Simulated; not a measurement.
# HfCrAgS4: parallel and opposed starts, part 2 of 2

A self-consistent run ends on one state, which hangs on the start. Several orders of HfCrAgS4 are therefore started and their energies compared.

Plane-wave spin-polarised DFT; first run at PBEsol with U = 3.5 eV on Cr d; each input names its own settings.

So far, largest site moment (μB): step 2 (run 1 (ferro +)) 2.97; step 3 (order 2, typed as antiferro q=(0,1/2,1/2) +−) 2.93.

In doubt: couplings from runs with rigid moments are approximate, which bears on exchange couplings and what follows from them.

## (4) Run 3 (antiferro q=(0,0,1/2) +−)

Level of this step: PBEsol with U = 3.5 eV on Cr d; plane-wave spin-polarised DFT, collinear, default PAW files, self-consistent single point.

A self-consistent run from these starting moments shows which magnetic state they lead to.

The shells start from the occupation matrices of the lowest run so far, in the hope that the orders share one orbital state.

This order needs a doubled cell of 14 atoms.

This run holds the same structure in another cell (b 14.629 → 7.314 Å, c 7.394 → 12.197 Å, α 49.0 → 113.8°, β 57.6 → 113.8°).

The input, input.yaml:

```yaml
crystal:
  lattice:
    - [7.0890798228, -1.8009185, 0.0]
    - [7.0890798228, 1.8009185, 0.0]
    - [-5.0808667794, 0.0, 11.0885389434]
  atoms:
    - { symbol: Hf, position: [0.753259, 0.753259, 0.3836425] }
    - { symbol: Hf, position: [0.753259, 0.753259, 0.8836425] }
    - { symbol: Cr, position: [0.246184, 0.246184, 0.1162615], spin: 3.0 }
    - { symbol: Cr, position: [0.246184, 0.246184, 0.6162615], spin: -3.0 }
    - { symbol: Ag, position: [0.501651, 0.501651, 0.25967] }
    - { symbol: Ag, position: [0.501651, 0.501651, 0.75967] }
    - { symbol: S, position: [0.638063, 0.638063, 0.49295] }
    - { symbol: S, position: [0.638063, 0.638063, 0.99295] }
    - { symbol: S, position: [0.366489, 0.366489, 0.0170945] }
    - { symbol: S, position: [0.366489, 0.366489, 0.5170945] }
    - { symbol: S, position: [0.14334, 0.14334, 0.2338395] }
    - { symbol: S, position: [0.14334, 0.14334, 0.7338395] }
    - { symbol: S, position: [0.851014, 0.851014, 0.246542] }
    - { symbol: S, position: [0.851014, 0.851014, 0.746542] }
magnetization:
  spin_polarized: true
kpoints:
  mp_grid: { grid: [8, 8, 2] }
hamiltonian:
  xc: pbesol
  hubbard:
    occupation_matrices:
      a1_more:
        matrix:
          - [0.979, 0.0326, 0.0, 0.0308, 0.0]
          - [0.0326, 0.7413, 0.0, -0.212, 0.0]
          - [0.0, 0.0, 0.6435, 0.0, 0.1977]
          - [0.0308, -0.212, 0.0, 0.7992, 0.0]
          - [0.0, 0.0, 0.1977, 0.0, 0.8641]
      a1_less:
        matrix:
          - [0.0656, -0.0115, 0.0, -0.0123, 0.0]
          - [-0.0115, 0.1647, 0.0, 0.0923, 0.0]
          - [0.0, 0.0, 0.2025, 0.0, -0.0782]
          - [-0.0123, 0.0923, 0.0, 0.1448, 0.0]
          - [0.0, 0.0, -0.0782, 0.0, 0.1168]
    sites:
      - { site: 2, l: d, u_eff: 3.5, starting_ns: [{ spin: up, occupation_matrix: a1_more }, { spin: down, occupation_matrix: a1_less }] }
      - { site: 3, l: d, u_eff: 3.5, starting_ns: [{ spin: up, occupation_matrix: a1_less }, { spin: down, occupation_matrix: a1_more }] }
    projectors: ortho-atomic
scf:
  occupations: { method: fermi_dirac, width: 0.1 }
  lower_state_search: "off"
checkpoint:
  write: ground.run
  compress: false
  write_wavefunctions: false
  write_every: 100000
```

Run with:

```console
$ dft run input.yaml --threads 4 --pin off --max-ram 8192MiB --backend cpu --events-out ev --progress --plain --runs-dir out
```

Numbers of over 12 decimals in the logs are rounded to 6 here.

Log:

```text
[...]
Crystal: 14 atoms, lattice volume = 283.132 Å³
Basis set: ecut = 420 eV, 5481 PW (Γ)
Bands: 104, of which v1, the nominal top of the filled ones, is band 83 counted from 1 (82 counted from 0)
Symmetry: 2 space group operations
[...]
k-points: 42 of 128 (time reversal used)
[...]
Starting moments: Σ|m| = 6 μB on 2 of 14 sites
[...]
Free energy (F): -60026.753524 eV
[...]
Internal energy: -60026.749534 eV  (E = F + TS)
E sigma→0 (E₀):  -60026.751529 eV
Entropy (-TS):   -0.003990 eV (-0.285 meV/atom)
Fermi energy:    9.763601 eV
[...]
--- Specified on-site occupations, and those of the state reported ---
  electrons in the specified blocks: 9.4430 specified, 9.4431 found
[...]
Occupation matrices written to <dir>
[key lines of the parts left out:]
SCF converged after 15 iterations
Magnetization: 0.0000 μB (83.0000 up, 83.0000 down)
```

It took 65 s on 4 threads of Arm Neoverse V1, shared host; peak memory 2.2 GiB; 4.2 min of CPU time.

Site moment by atom:

```
atom  site moment (μB)
 Hf1              0.00
 Hf2              0.00
 Cr3              2.97
 Cr4             -2.97
 Ag5              0.00
 Ag6              0.00
  S7              0.08
  S8             -0.08
  S9             -0.04
 S10              0.04
 S11             -0.04
 S12              0.04
 S13             -0.10
 S14              0.10
```

The run ends antiferromagnetic, with moments up to 2.97 μB, 0.907 meV an atom below the first run in free energy.

## (5) Start 4: antiferro q=(0,1/2,0) +−

A self-consistent run from these starting moments shows which magnetic state they lead to.

To compare like with like, the orbital state of the lowest run so far is carried over.

The cell is doubled to 14 atoms to hold this order.

This run holds the same structure in another cell (b 7.314 → 14.629 Å, c 12.197 → 6.099 Å).

The input, input.yaml:

```yaml
crystal:
  lattice:
    - [7.0890798228, -1.8009185, 0.0]
    - [14.1781596456, 3.601837, 0.0]
    - [-2.5404333897, 0.0, 5.5442694717]
  atoms:
    - { symbol: Hf, position: [0.753259, 0.3766295, 0.767285] }
    - { symbol: Hf, position: [0.753259, 0.8766295, 0.767285] }
    - { symbol: Cr, position: [0.246184, 0.123092, 0.232523], spin: 3.0 }
    - { symbol: Cr, position: [0.246184, 0.623092, 0.232523], spin: -3.0 }
    - { symbol: Ag, position: [0.501651, 0.2508255, 0.51934] }
    - { symbol: Ag, position: [0.501651, 0.7508255, 0.51934] }
    - { symbol: S, position: [0.638063, 0.3190315, 0.9859] }
    - { symbol: S, position: [0.638063, 0.8190315, 0.9859] }
    - { symbol: S, position: [0.366489, 0.1832445, 0.034189] }
    - { symbol: S, position: [0.366489, 0.6832445, 0.034189] }
    - { symbol: S, position: [0.14334, 0.07167, 0.467679] }
    - { symbol: S, position: [0.14334, 0.57167, 0.467679] }
    - { symbol: S, position: [0.851014, 0.425507, 0.493084] }
    - { symbol: S, position: [0.851014, 0.925507, 0.493084] }
magnetization:
  spin_polarized: true
kpoints:
  mp_grid: { grid: [8, 4, 4] }
hamiltonian:
  xc: pbesol
  hubbard:
    occupation_matrices:
      a1_more:
        matrix:
          - [0.9793, 0.0315, 0.0, 0.03, 0.0]
          - [0.0315, 0.7426, 0.0, -0.2114, 0.0]
          - [0.0, 0.0, 0.6432, 0.0, 0.1966]
          - [0.03, -0.2114, 0.0, 0.7998, 0.0]
          - [0.0, 0.0, 0.1966, 0.0, 0.8655]
      a1_less:
        matrix:
          - [0.0658, -0.0115, 0.0, -0.0126, 0.0]
          - [-0.0115, 0.1632, 0.0, 0.091, 0.0]
          - [0.0, 0.0, 0.2009, 0.0, -0.0771]
          - [-0.0126, 0.091, 0.0, 0.1434, 0.0]
          - [0.0, 0.0, -0.0771, 0.0, 0.1178]
    sites:
      - { site: 2, l: d, u_eff: 3.5, starting_ns: [{ spin: up, occupation_matrix: a1_more }, { spin: down, occupation_matrix: a1_less }] }
      - { site: 3, l: d, u_eff: 3.5, starting_ns: [{ spin: up, occupation_matrix: a1_less }, { spin: down, occupation_matrix: a1_more }] }
    projectors: ortho-atomic
scf:
  occupations: { method: fermi_dirac, width: 0.1 }
  lower_state_search: "off"
checkpoint:
  write: ground.run
  compress: false
  write_wavefunctions: false
  write_every: 100000
```

Log:

```text
[...]
Crystal: 14 atoms, lattice volume = 283.132 Å³
Basis set: ecut = 420 eV, 5507 PW (Γ), FFT grids on a1, −2a1+a2, a3
Bands: 104, of which v1, the nominal top of the filled ones, is band 83 counted from 1 (82 counted from 0)
Symmetry: 1 space group operations
[...]
k-points: 68 of 128 (time reversal used)
[...]
Free energy (F): -60026.689046 eV
[...]
Internal energy: -60026.684563 eV  (E = F + TS)
E sigma→0 (E₀):  -60026.686805 eV
Entropy (-TS):   -0.004483 eV (-0.320 meV/atom)
Fermi energy:    9.755368 eV
[...]
--- Specified on-site occupations, and those of the state reported ---
  electrons in the specified blocks: 9.4430 specified, 9.4363 found
[...]
Occupation matrices written to <dir>
[key lines of the parts left out:]
SCF converged after 15 iterations
Magnetization: 0.0000 μB (83.0000 up, 83.0000 down)
```

The job ended after 1.7 min (4 threads; peak memory 3 GiB).

The run ends antiferromagnetic, with moments up to 2.94 μB, 3.70 meV an atom above the first run in free energy.

## (6) Order 5, typed as ferro +

An open shell under U can end in several orbital states, so this order is run again from the occupation matrices of the lowest run so far.

The input, input.yaml:

```yaml
crystal:
  lattice:
    - [7.0890798228, -1.8009185, 0.0]
    - [7.0890798228, 1.8009185, 0.0]
    - [-2.5404333897, 0.0, 5.5442694717]
  atoms:
    - { symbol: Hf, position: [0.753259, 0.753259, 0.767285] }
    - { symbol: Cr, position: [0.246184, 0.246184, 0.232523], spin: 3.0 }
    - { symbol: Ag, position: [0.501651, 0.501651, 0.51934] }
    - { symbol: S, position: [0.638063, 0.638063, 0.9859] }
    - { symbol: S, position: [0.366489, 0.366489, 0.034189] }
    - { symbol: S, position: [0.14334, 0.14334, 0.467679] }
    - { symbol: S, position: [0.851014, 0.851014, 0.493084] }
magnetization:
  spin_polarized: true
kpoints:
  mp_grid: { grid: [8, 8, 4] }
hamiltonian:
  xc: pbesol
  hubbard:
    occupation_matrices:
      a1_more:
        matrix:
          - [0.9793, 0.0315, 0.0, 0.03, 0.0]
          - [0.0315, 0.7426, 0.0, -0.2114, 0.0]
          - [0.0, 0.0, 0.6432, 0.0, 0.1966]
          - [0.03, -0.2114, 0.0, 0.7998, 0.0]
          - [0.0, 0.0, 0.1966, 0.0, 0.8655]
      a1_less:
        matrix:
          - [0.0658, -0.0115, 0.0, -0.0126, 0.0]
          - [-0.0115, 0.1632, 0.0, 0.091, 0.0]
          - [0.0, 0.0, 0.2009, 0.0, -0.0771]
          - [-0.0126, 0.091, 0.0, 0.1434, 0.0]
          - [0.0, 0.0, -0.0771, 0.0, 0.1178]
    sites:
      - { site: 1, l: d, u_eff: 3.5, starting_ns: [{ spin: up, occupation_matrix: a1_more }, { spin: down, occupation_matrix: a1_less }] }
    projectors: ortho-atomic
scf:
  occupations: { method: fermi_dirac, width: 0.1 }
  lower_state_search: "off"
checkpoint:
  write: ground.run
  compress: false
  write_wavefunctions: false
  write_every: 100000
```

Log:

```text
[...]
Crystal: 7 atoms, lattice volume = 141.566 Å³
Basis set: ecut = 420 eV, 2731 PW (Γ), FFT grids on a1−a2, a2, a3
Bands: 52, of which v1, the nominal top of the filled ones, is band 42 counted from 1 (41 counted from 0)
Symmetry: 2 space group operations
[...]
k-points: 78 of 256 (time reversal used)
[...]
Starting moments: Σ|m| = 3 μB on 1 of 7 sites
[...]
Free energy (F): -30013.370414 eV
[...]
Internal energy: -30013.366532 eV  (E = F + TS)
E sigma→0 (E₀):  -30013.368473 eV
Entropy (-TS):   -0.003882 eV (-0.555 meV/atom)
Fermi energy:    9.678794 eV
[...]
--- Specified on-site occupations, and those of the state reported ---
  electrons in the specified blocks: 4.7215 specified, 4.7215 found
[...]
Occupation matrices written to <dir>
[key lines of the parts left out:]
SCF converged after 15 iterations
Magnetization: 3.0021 μB (43.0011 up, 39.9989 down)
```

Run time: 48 s. Hardware: 4 threads; peak memory 1.2 GiB; 3.2 min of CPU time.

The run ends ferromagnetic, with moments up to 2.97 μB.

It ends on the same state as the earlier run of this order.

## (7) Run 6 (antiferro q=(0,1/2,1/2) +−)

An open shell under U can end in several orbital states, so this order is run again from the occupation matrices of the lowest run so far.

The input, input.yaml:

```yaml
crystal:
  lattice:
    - [7.0890798228, -1.8009185, 0.0]
    - [14.1781596456, 3.601837, 0.0]
    - [4.5486464331, 1.8009185, 5.5442694717]
  atoms:
    - { symbol: Hf, position: [0.753259, 0.992987, 0.767285] }
    - { symbol: Hf, position: [0.753259, 0.492987, 0.767285] }
    - { symbol: Cr, position: [0.246184, 0.0068305, 0.232523], spin: 3.0 }
    - { symbol: Cr, position: [0.246184, 0.5068305, 0.232523], spin: -3.0 }
    - { symbol: Ag, position: [0.501651, 0.9911555, 0.51934] }
    - { symbol: Ag, position: [0.501651, 0.4911555, 0.51934] }
    - { symbol: S, position: [0.638063, 0.8260815, 0.9859] }
    - { symbol: S, position: [0.638063, 0.3260815, 0.9859] }
    - { symbol: S, position: [0.366489, 0.16615, 0.034189] }
    - { symbol: S, position: [0.366489, 0.66615, 0.034189] }
    - { symbol: S, position: [0.14334, 0.8378305, 0.467679] }
    - { symbol: S, position: [0.14334, 0.3378305, 0.467679] }
    - { symbol: S, position: [0.851014, 0.178965, 0.493084] }
    - { symbol: S, position: [0.851014, 0.678965, 0.493084] }
magnetization:
  spin_polarized: true
kpoints:
  mp_grid: { grid: [7, 4, 4] }
hamiltonian:
  xc: pbesol
  hubbard:
    occupation_matrices:
      a1_more:
        matrix:
          - [0.9793, 0.0315, 0.0, 0.03, 0.0]
          - [0.0315, 0.7426, 0.0, -0.2114, 0.0]
          - [0.0, 0.0, 0.6432, 0.0, 0.1966]
          - [0.03, -0.2114, 0.0, 0.7998, 0.0]
          - [0.0, 0.0, 0.1966, 0.0, 0.8655]
      a1_less:
        matrix:
          - [0.0658, -0.0115, 0.0, -0.0126, 0.0]
          - [-0.0115, 0.1632, 0.0, 0.091, 0.0]
          - [0.0, 0.0, 0.2009, 0.0, -0.0771]
          - [-0.0126, 0.091, 0.0, 0.1434, 0.0]
          - [0.0, 0.0, -0.0771, 0.0, 0.1178]
    sites:
      - { site: 2, l: d, u_eff: 3.5, starting_ns: [{ spin: up, occupation_matrix: a1_more }, { spin: down, occupation_matrix: a1_less }] }
      - { site: 3, l: d, u_eff: 3.5, starting_ns: [{ spin: up, occupation_matrix: a1_less }, { spin: down, occupation_matrix: a1_more }] }
    projectors: ortho-atomic
scf:
  occupations: { method: fermi_dirac, width: 0.1 }
  lower_state_search: "off"
checkpoint:
  write: ground.run
  compress: false
  write_wavefunctions: false
  write_every: 100000
```

Log:

```text
[...]
Crystal: 14 atoms, lattice volume = 283.132 Å³
Basis set: ecut = 420 eV, 5509 PW (Γ), FFT grids on a1−a3, −a1+a2−a3, a1
Bands: 104, of which v1, the nominal top of the filled ones, is band 83 counted from 1 (82 counted from 0)
Symmetry: 1 space group operations
[...]
k-points: 58 of 112 (time reversal used)
[...]
Free energy (F): -60026.670978 eV
[...]
Internal energy: -60026.665049 eV  (E = F + TS)
E sigma→0 (E₀):  -60026.668014 eV
Entropy (-TS):   -0.005928 eV (-0.423 meV/atom)
Fermi energy:    9.710931 eV
[...]
--- Specified on-site occupations, and those of the state reported ---
  electrons in the specified blocks: 9.4430 specified, 9.4343 found
[...]
Occupation matrices written to <dir>
[key lines of the parts left out:]
SCF converged after 15 iterations
Magnetization: 0.0000 μB (83.0000 up, 83.0000 down)
```

The job ended after 88 s (4 threads; peak memory 2.7 GiB; 5.7 min of CPU time).

The run ends antiferromagnetic, with moments up to 2.93 μB, 4.99 meV an atom above the first run in free energy.

It ends on the same state as the earlier run of this order.

## (8) Ranking

Lowest of the starts tried; no proof of the ground state. Ranking, by row:

```
               typed order        final state  order kept  energy over the lowest (meV an atom)  energy (meV a magnetic atom)  largest moment (μB)  net moment (μB a cell)  atoms
  antiferro q=(0,0,1/2) +-  antiferromagnetic         yes                                     0                             0                2.975                       0     14
                   ferro +      ferromagnetic         yes                                 0.907                         6.348                2.969                   3.002      7
  antiferro q=(0,1/2,0) +-  antiferromagnetic         yes                                 4.606                         32.24                2.944                       0     14
antiferro q=(0,1/2,1/2) +-  antiferromagnetic         yes                                 5.898                         41.29                2.933                       0     14
```

## (9) Check by the couplings

Couplings from a run on the lowest state (rigid moments), for some of the shells:

```
 pair  distance (Å)  mean J (meV)  range within the shell (meV)
Cr–Cr          3.60          7.36                             0
Cr–Cr          6.10         0.521                             0
Cr–Cr          7.08        -0.963                             0
Cr–Cr          7.20        -0.715                             0
Cr–Cr          7.31        0.0116                             0
Cr–Cr          7.39       -0.0761                             0
Cr–Cr          8.91       -0.0137                             0
Cr–Cr          8.98        -0.122                             0
```

With E = −Σ J e·e over ordered pairs, summed pair by pair out to 11.46 Å, the orders cost (meV a magnetic atom):

```
               typed order  self-consistent  from the couplings
  antiferro q=(0,0,1/2) +-              0.0                 0.0
                   ferro +              6.3                 7.2
  antiferro q=(0,1/2,0) +-             32.2                28.0
antiferro q=(0,1/2,1/2) +-             41.3                38.0
```

## (10) Results

```
lowest state found                : antiferromagnetic (typed antiferro q=(0,0,1/2) +−)
largest site moment in that state : 2.97 μB
net moment a cell in that state   : 0 μB
next state                        : ferromagnetic, 6.35 meV a magnetic atom higher
```

**Reading.** Of the runs that finished, the antiferromagnetic state from the start «antiferro q=(0,0,1/2) +−» lies lowest, with moments up to 2.97 μB, 6.3 meV a magnetic atom below the next, a ferromagnetic state. The moments on Cr change by no more than 2 % between the orders, so they keep their size. The couplings rank the orders as the self-consistent runs do; the largest miss is 4.19 meV, on an order at 32.2 meV.

Caveats: The k meshes of the cells are not all equivalent, which blurs small differences. Only the starts of this study were tried, which is no proof of the ground state: further patterns and wavevectors are not in the ranking. The cell is a computed entry of a database, at its computed volume; whether it is the phase that this substance takes at low temperature was not checked, so the results belong to this structure alone. The program's own search for lower states was off in the run that this rests on.

[Logs and program files are shortened in this print: banners, set-up blocks, solver, clock and traceback lines can be left out without a mark of their own.]

[Logs are printed without paths, hosts, clocks, repeated set-up lines and the standing remarks that a program may print on its own settings, such as how far it seeks lower states.]

[Hosts, paths, dates, database ids (printed as entryN), source tags and the programs' standing remarks are cut or masked in the printed files.]

[Where a cell is said to come from a database of computed structures, the database is the Materials Project.]
